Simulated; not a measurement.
# PtSe2 (layers cut from the bulk crystal): the gap up the ladder of methods

Aim: the gap of PtSe2 (layers cut from the bulk crystal) at several levels of theory on one structure, with the time that each takes.

Program: an electronic-structure code. Level of theory: density functionals, hybrids and G0W0, plane waves, PAW. Results are calculated unless marked as measured.

### Step 1. Set-up

The cell holds 6 atoms: 4 Se and 2 Pt. Cell: a = 3.737 Å, b = 3.737 Å, c = 38.200 Å, α = 90.0°, β = 90.0°, γ = 120.0°. It derives from PtSe2. Regions: layer 1, 3 atoms (2 Se and 1 Pt); layer 2, 3 atoms (2 Se and 1 Pt). Vacuum lies along c.

Coordinates:

```cif
data_structure
_symmetry_space_group_name_H-M 'P 1'
_symmetry_Int_Tables_number 1
_cell_length_a 3.7370
_cell_length_b 3.7370
_cell_length_c 38.2000
_cell_angle_alpha 90.000
_cell_angle_beta 90.000
_cell_angle_gamma 120.000
_cell_volume 462.01
loop_
_atom_site_label
_atom_site_type_symbol
_atom_site_fract_x
_atom_site_fract_y
_atom_site_fract_z
_atom_site_occupancy
Se1 Se 0.66667 0.33333 0.40171 1
Pt2 Pt 0.00000 0.00000 0.43630 1
Se3 Se 0.33333 0.66667 0.46996 1
Se4 Se 0.66667 0.33333 0.53004 1
Pt5 Pt 0.00000 0.00000 0.56370 1
Se6 Se 0.33333 0.66667 0.59829 1
```

The structure was relaxed with PBE-D3(BJ). At the settings of the band run the largest force is still 0.12 eV/Å. The runs that relaxed it are not among those shown. Spin-orbit coupling is left out unless a step names it. The default PAW set here is soft_2. Its files were made with PBE. The Coulomb interaction is cut off across the vacuum.

### Step 2. PBE on the 6×6×1 mesh

Levels along a band path, at the cheap level, show where the edges lie and whether the meshes to come will hold them.

This step: DFT, PBE, plane waves, PAW.

Input file input.yaml:

```yaml
crystal:
  lattice:
    - [3.7370364377, 0.0, 0.0]
    - [-1.8685182188, 3.2363684899, 0.0]
    - [0.0, 0.0, 38.2]
  atoms:
    - { symbol: Se, position: [0.6666666667, 0.3333333333, 0.4017085392] }
    - { symbol: Pt, position: [0.0, 0.0, 0.4363005368] }
    - { symbol: Se, position: [0.3333333333, 0.6666666667, 0.4699591123] }
    - { symbol: Se, position: [0.6666666667, 0.3333333333, 0.5300408877] }
    - { symbol: Pt, position: [0.0, 0.0, 0.5636994632] }
    - { symbol: Se, position: [0.3333333333, 0.6666666667, 0.5982914608] }
  periodic: [true, true, false]
kpoints:
  mp_grid: { grid: [6, 6, 1] }
  band_path:
    path:
      - [0, 0, 0]
      - [0.5, 0, 0]
      - [0.3333333333333, 0.3333333333333, 0]
      - [0, 0, 0]
    npoints: 10
hamiltonian:
  xc: pbe
scf:
  occupations: { method: fermi_dirac, width: 0.02 }
  n_extra_bands: 6
output:
  eigenvalues: true
  forces: true
  stress: true
  write_density: true
  write_potential: true
  elf: true
  volumetric_format: npy
```

Run with:

```console
dft run input.yaml --threads 3 --pin off --max-ram 92160MiB --backend cuda --events-out ev --progress --plain --runs-dir out --devices 1 --max-vram 13GiB
```

Numbers of over 12 decimals in the logs are rounded to 6 here.

Output:

```text
scf.n_extra_bands = 6 over 50 filled bands (N_el = 100.0): the run solves 56 bands
GPUs: using 1 of 1 available (devices: 1).
Engine: dft, x86_64-unknown-linux-gnu
Pseudopotentials: kind: paw
Pseudopotential: Se, paw, valence charge 16, recommended cutoff 420 eV (normal), Se.paw
Pseudopotential: Pt, paw, valence charge 18, recommended cutoff 420 eV (normal), Pt.paw
Functional definition: PBE
  parameter kappa = 0.804
  parameter beta = 0.066725
  exchange = pbe_x(kappa = kappa, mu = beta*pi^2/3)
  correlation = pbe_c(beta = beta)
device memory: the entry about to start is reckoned to put 5.9 GiB on a device that reports 40.6 GiB free (of which the cap on the GPU budget leaves the run 13.0 GiB)
GPU FFT provider: cuFFT
GPU libraries: cuBLAS 13.8.2, cuFFT 12.4.0, cuSOLVER 12.3.4
Crystal: 6 atoms, lattice volume = 462.007 Å³
Basis set: ecut = 420 eV, 9067 PW (Γ), exchange–correlation on 50×50×512 points (8 copies of the dense FFT grid, shifted against one another)
Bands: 56, of which v1, the nominal top of the filled ones, is band 50 counted from 1 (49 counted from 0)
Symmetry: 12 space group operations
Space group: P-3m1 (ITA 164), of the structure as read, at distance tolerance 7.7e-5 Å
k-points: 7 of 36
Non-local potential: Se, projectors of the file, l = 0: 2, l = 1: 2, l = 2: 3, l = 3: 1
Non-local potential: Pt, projectors of the file, l = 0: 3, l = 1: 2, l = 2: 2, l = 3: 1
PAW form: soft (Blöchl's): semilocal exchange-correlation on the pseudo side does not see the compensation charge
PAW one-centre angular grid: Se, 590 points (default); XC on 64 Gauss nodes
PAW one-centre angular grid: Pt, 590 points (default); XC on 64 Gauss nodes
Initial density: superposition of atomic densities (neutral atoms: chi_scale 0, normalization atom), corrected by the library's trained network
Initial wavefunctions: pseudopotential atomic-orbital guess
GPU buffer pool allocated for 160000 grid points (all kernels)
GPU transforms: local potential and band sums: pruned to the plane-wave sphere, on 25×25×256
Functional: x = pbe(κ = 0.804, μ = 0.219515), c = pbe(β = 0.066725)
SCF iter   1: F=—  HF=-46924.645508 eV  |F-HF|=—  |Δ(HF+E_count)|=         —  Δρ=1.95e-3  dr2=4.52e-2  ethr=1.77e-3  ⟨swp⟩=13.3  Hψ=2123  notcnv=0
preconditioner: auto → Resta (q_TF=auto, 2.114 Å⁻¹)  ε∞=3.0  [insulator: Δε(μ)=0.717 eV  Ē_g=8.108 eV  σ=0.020 eV  W_gap=1.00  n_scr=90 (ndim 8)  ℏωp=11.5 eV  f_vac=0.718  D(μ)=0.00/eV (n_scr^D=0)  ε∞_Penn≈3.0  vacuum switching on, ρ_ref=4.8e-3 e/Å³]
SCF iter   2: F=—  HF=-46924.632105 eV  |F-HF|=—  |Δ(HF+E_count)|=   1.34e-2  Δρ=1.46e-3  dr2=5.47e-2  ethr=4.52e-5  ⟨swp⟩=4.7  Hψ=1078  notcnv=0  defer=9
SCF iter   3: F=—  HF=-46924.627576 eV  |F-HF|=—  |Δ(HF+E_count)|=   4.53e-3  Δρ=5.17e-4  dr2=2.05e-3  ethr=4.52e-5  ⟨swp⟩=3.1  Hψ=513  notcnv=0  defer=9
SCF iter   4: F=—  HF=-46924.627989 eV  |F-HF|=—  |Δ(HF+E_count)|=   4.12e-4  Δρ=3.48e-4  dr2=6.95e-4  ethr=2.05e-6  ⟨swp⟩=3.0  Hψ=692  notcnv=0  defer=9
SCF iter   5: F=—  HF=-46924.627929 eV  |F-HF|=—  |Δ(HF+E_count)|=   6.02e-5  Δρ=7.61e-5  dr2=2.68e-5  ethr=6.95e-7  ⟨swp⟩=2.9  Hψ=575  notcnv=0  defer=9
SCF iter   6: F=—  HF=-46924.628351 eV  |F-HF|=—  |Δ(HF+E_count)|=   4.22e-4  Δρ=1.71e-5  dr2=1.28e-6  ethr=2.68e-8  ⟨swp⟩=3.0  Hψ=829  notcnv=0  defer=9
SCF iter   7: F=—  HF=-46924.628353 eV  |F-HF|=—  |Δ(HF+E_count)|=   1.74e-6  Δρ=5.83e-6  dr2=1.75e-7  ethr=1.28e-9  ⟨swp⟩=3.0  Hψ=840  notcnv=0  defer=9
SCF iter   8: F=-46924.628353 eV  HF=-46924.628353 eV  |F-HF|=5.18e-8  |Δ(HF+E_count)|=   5.17e-7  Δρ=1.62e-6  dr2=1.50e-8  ethr=1.00e-10  ⟨swp⟩=23.6  Hψ=4177  notcnv=0
SCF 1 converged in 8 iterations: F = -46924.628353 eV  dr2 = 1.50e-8
[...]
device memory: the entry about to start is reckoned to put 4.2 GiB on a device that reports 52.1 GiB free (of which the cap on the GPU budget leaves the run 13.0 GiB)
NSCF: frozen V_eff on 31 k-points
WARN: The input density's exchange-correlation potential varies sharply where the density is thin. Do not read a vacuum level from v_tot or v_xc, or from such a field of the output density. On a cell that repeats whose density bears no net charge and no dipole along the vacuum's axis use v_es (v_loc + v_h of the components); under efield.dipole_correction with no amplitude use v_es + v_field, which holds any external [...]
SCF converged after 8 iterations
Free energy (F): -46924.628353 eV
Harris-Foulkes:  -46924.628353 eV  (|F-HF|=5.18e-8)
Internal energy: -46924.628353 eV  (E = F + TS)
E sigma→0 (E₀):  -46924.628353 eV
Fermi energy:    -4.721306 eV
--- Per-component energies (eV) ---
  E_band       = -3705.398677
  E_kinetic    = 1747.848042
  E_local      = -495581.452968  (includes V_loc(G=0)·N_el)
  E_nonlocal   = -1980.943861
  E_hartree    = 246407.299077
  E_xc         = -940.490217
  E_vxc        = -998.605735  (∫ρ·V_xc dr)
  E_paw        = -26555.909383  (= ΣΔE_a)
  E_vpaw       = 293.154445  (= ΣTr[D̂ρ^β])
  E_aug_tail   = -0.001969  (compensation charges beyond the density's cutoff)
  E_ewald      = 229979.022926
  E_smearing   = -0.000000  (= −TS)
  E_closure    = -0.000000  (closes the sum)
  Σ components = -46924.628353   (vs F -46924.628353, Δ=0.00e0)
--- Forces (eV/Å), atoms counted from 1 ---
  atom   1  Se    -0.00000000    -0.00000000    -0.11577372
  atom   2  Pt     0.00000000     0.00000000    -0.11598864
  atom   3  Se    -0.00000000     0.00000000    -0.05916964
  atom   4  Se     0.00000000    -0.00000000     0.05916964
  atom   5  Pt    -0.00000000    -0.00000000     0.11598864
  atom   6  Se     0.00000000     0.00000000     0.11577372
  max |Σ_I F_I| component: 2.78e-17 eV/Å
--- 2D stress c σ (N/m, compression-positive) ---
        3.155765       0.000000       0.000000
        0.000000       3.155765       0.000000
        0.000000       0.000000       0.000000
  P = ½ c Tr σ = 3.1558 N/m
--- Band table (eV; the first three rows and the last of 7) ---
  k-point 0: bands = [... 46 lower, -6.0827, -5.7203, -5.7203, -5.0371, -3.1675, -3.1675, -2.5837, -2.5837, ... 2 higher]
  k-point 1: bands = [... 46 lower, -6.1567, -5.8895, -5.7554, -5.1713, -3.9637, -3.5909, -3.5217, -2.8119, ... 2 higher]
  k-point 2: bands = [... 46 lower, -6.8949, -6.7347, -6.4780, -5.7712, -4.3157, -3.6163, -3.3338, -2.7938, ... 2 higher]
  k-point 6: bands = [... 46 lower, -7.0060, -7.0060, -6.5428, -6.5428, -4.3764, -4.3764, -3.1601, -3.1601, ... 2 higher]
```

Elapsed: 6.5 s, on 1 × NVIDIA H100 80GB HBM3 (shared by 6 runs) with 3 threads of AMD EPYC 7R13 (Zen 3), shared host; peak memory 1.1 GiB; 12 s of CPU time.

The column dr2 measures how far the density is from self-consistency, as an energy; F and HF (Harris–Foulkes) agree once it is small.

Numbers from this step:

```yaml
filled_bands: 50
gap: 0.2183 eV
valence_top_at: k = (0.100, 0.000, 0.000)
conduction_bottom_at: k = (0.250, 0.000, 0.000)
least_direct_gap: 0.7882 eV
cell_height: 38.2 Å
thickness_between_outer_atoms: 7.509 Å
ionisation_potential_top_face: 4.778 eV
electron_affinity_top_face: 4.559 eV
```

The gap is indirect, with the least direct gap 0.57 eV higher.

### Step 3. PBE+SOC on the 6×6×1 mesh

The many-body steps leave out spin-orbit coupling, so its effect is taken from a two-component run, with twice the bands.

This step: DFT, PBE with spin-orbit coupling, plane waves, PAW.

input.yaml, the sections that differ from step 2:

```yaml
kpoints:
  mp_grid: { grid: [6, 6, 1] }
  band_path:
    path:
      - [0.0, 0.0, 0.0]
      - [0.5, 0.0, 0.0]
      - [0.3333333333, 0.3333333333, 0.0]
      - [0.1, 0.0, 0.0]
      - [0.25, 0.0, 0.0]
      - [0.1, 0.1, 0.0]
    npoints: 1
scf:
  occupations: { method: fermi_dirac, width: 0.02 }
  n_extra_bands: 12
magnetization:
  noncollinear: true
  spin_orbit: true
output:
  eigenvalues: true
  forces: true
  stress: true
# crystal, hamiltonian: as in step 2
```

Output:

```text
[...]
GPUs: using 1 of 1 available (devices: 1).
[...]
non-collinear run that drives no moment, with spin-orbit: no starting moment large enough to seed its density (crystal.atoms[].spin), no starting occupations that ask for one, no magnetisation constraint and no magnetic field, so the semilocal B_xc is pinned to zero
[...]
GPU FFT provider: cuFFT
GPU libraries: cuBLAS 13.8.2, cuFFT 12.4.0, cuSOLVER 12.3.4
Crystal: 6 atoms, lattice volume = 462.007 Å³
Basis set: ecut = 420 eV, 9067 PW (Γ), exchange–correlation on 50×50×512 points (8 copies of the dense FFT grid, shifted against one another)
Bands: 112, of which v1, the nominal top of the filled ones, is band 100 counted from 1 (99 counted from 0)
Symmetry: 12 space group operations + 12 with time reversal
[...]
k-points: 7 of 36
[...]
atom   2  Pt    -0.00000000     0.00000000    -0.13220061
  atom   3  Se    -0.00000000     0.00000000    -0.04969845
  atom   4  Se     0.00000000    -0.00000000     0.04969845
  atom   5  Pt     0.00000000    -0.00000000     0.13220061
  atom   6  Se     0.00000000     0.00000000     0.12604190
  max |Σ_I F_I| component: 2.78e-17 eV/Å
--- 2D stress c σ (N/m, compression-positive) ---
        3.194047       0.000000       0.000000
        0.000000       3.194047       0.000000
        0.000000       0.000000       0.000000
  P = ½ c Tr σ = 3.1940 N/m
--- Band table (eV; the first three rows and the last of 7) ---
  k-point 0: bands = [... 96 lower, -5.5118, -5.5118, -4.9953, -4.9953, -3.1990, -3.1990, -3.1348, -3.1348, ... 8 higher]
  k-point 1: bands = [... 96 lower, -5.7370, -5.7370, -5.1243, -5.1243, -3.9557, -3.9557, -3.6171, -3.6171, ... 8 higher]
  k-point 2: bands = [... 96 lower, -6.4478, -6.4478, -5.7099, -5.7099, -4.2891, -4.2891, -3.6125, -3.6125, ... 8 higher]
  k-point 6: bands = [... 96 lower, -6.6223, -6.6223, -6.4472, -6.4472, -4.3880, -4.3880, -4.3181, -4.3181, ... 8 higher]
[key lines of the parts left out:]
SCF converged after 10 iterations
Magnetization: |M| = 0.0000 μB,  M = (+0.0000, +0.0000, +0.0000) μB
Free energy (F): -46994.499480 eV
Fermi energy:    -4.699040 eV
```

Wall time 11 s (1 × NVIDIA H100 80GB HBM3 (shared by 6 runs) with 3 threads); peak memory 1.3 GiB; 14 s of CPU time.

Numbers from this step:

```
gap                             : 0.2302 eV
valence top at                  : k = (0.100, 0.000, 0.000)
conduction bottom at            : k = (0.250, 0.000, 0.000)
least direct gap                : 0.7760 eV
cell height                     : 38.2 Å
thickness between outer atoms   : 7.509 Å
ionisation potential (top face) : 4.756 eV
electron affinity (top face)    : 4.526 eV
```

The gap stands +0.01 eV against PBE.

### Step 4. HSE06 on the 6×6×1 mesh

HSE06 mixes in a quarter of exact exchange at short range. Exchange couples all pairs of k points, which makes a full band path dear, so levels are read on the mesh and at chosen points.

This step: DFT, HSE06, plane waves, PAW.

Edit input.yaml of step 3 so:

```diff
@@ -25,12 +25,7 @@
 hamiltonian:
-  xc: pbe
+  xc: hse06
 scf:
-  occupations: { method: fermi_dirac, width: 0.02 }
-  n_extra_bands: 12
-magnetization:
-  noncollinear: true
-  spin_orbit: true
+  occupations: { method: fixed }
+  n_extra_bands: 6
 output:
   eigenvalues: true
-  forces: true
-  stress: true
```

Output:

```text
[...]
GPUs: using 1 of 1 available (devices: 1).
[...]
davidson cushion auto → on  (no smearing: the cushion is to keep the highest requested band from converging to the state above it; pin scf.eigensolver.cushion to override)
[...]
GPU FFT provider: cuFFT
GPU libraries: cuBLAS 13.8.2, cuFFT 12.4.0, cuSOLVER 12.3.4
Crystal: 6 atoms, lattice volume = 462.007 Å³
Basis set: ecut = 420 eV, 9067 PW (Γ)
[...]
k-point 0: bands = [... 46 lower, -6.5587, -6.1776, -6.1776, -5.3036, -3.0579, -3.0579, -2.3808, -2.3808, ... 2 higher]
  k-point 1: bands = [... 46 lower, -6.7502, -6.4540, -6.2947, -5.5527, -3.8972, -3.4963, -3.4051, -2.5960, ... 2 higher]
  k-point 2: bands = [... 46 lower, -7.6742, -7.4630, -7.1652, -6.2717, -4.2304, -3.4880, -3.1446, -2.5519, ... 2 higher]
  k-point 6: bands = [... 46 lower, -8.0223, -8.0223, -7.4095, -7.4095, -4.2603, -4.2603, -2.9288, -2.9288, ... 2 higher]
  the weakly bound empty levels are not read free of the cell's end (exact_exchange)
[key lines of the parts left out:]
Free energy (F): -46935.080172 eV
Fermi energy:    -5.303622 eV
```

The job ended after 47 s (1 × NVIDIA H100 80GB HBM3 (shared by 6 runs) with 3 threads; peak memory 2 GiB; 75 s of CPU time).

This step gave:

```yaml
gap: 0.6142 eV
valence_top_at: k = (0.100, 0.000, 0.000)
conduction_bottom_at: k = (0.250, 0.000, 0.000)
least_direct_gap: 1.238 eV
ionisation_potential_top_face: 5.109 eV
electron_affinity_top_face: 4.495 eV
```

The gap stands +0.40 eV against PBE.

[end of part 1 of 2]

[Paths, hosts, dates, memory and timing lines, banners, echoed tables and standing remarks are left out of the program output.]

[Logs are printed without paths, hosts, clocks, repeated set-up lines and the standing remarks that a program may print on its own settings, such as how far it seeks lower states.]

[Runs of the session that timed out or met a known fault of the program may be left out.]

[Cells called generated may have been cut or substituted from an entry of the Crystallography Open Database or the Materials Project.]

[Hosts, paths, dates, database ids (printed as entryN), source tags and the programs' standing remarks are cut or masked in the printed files.]
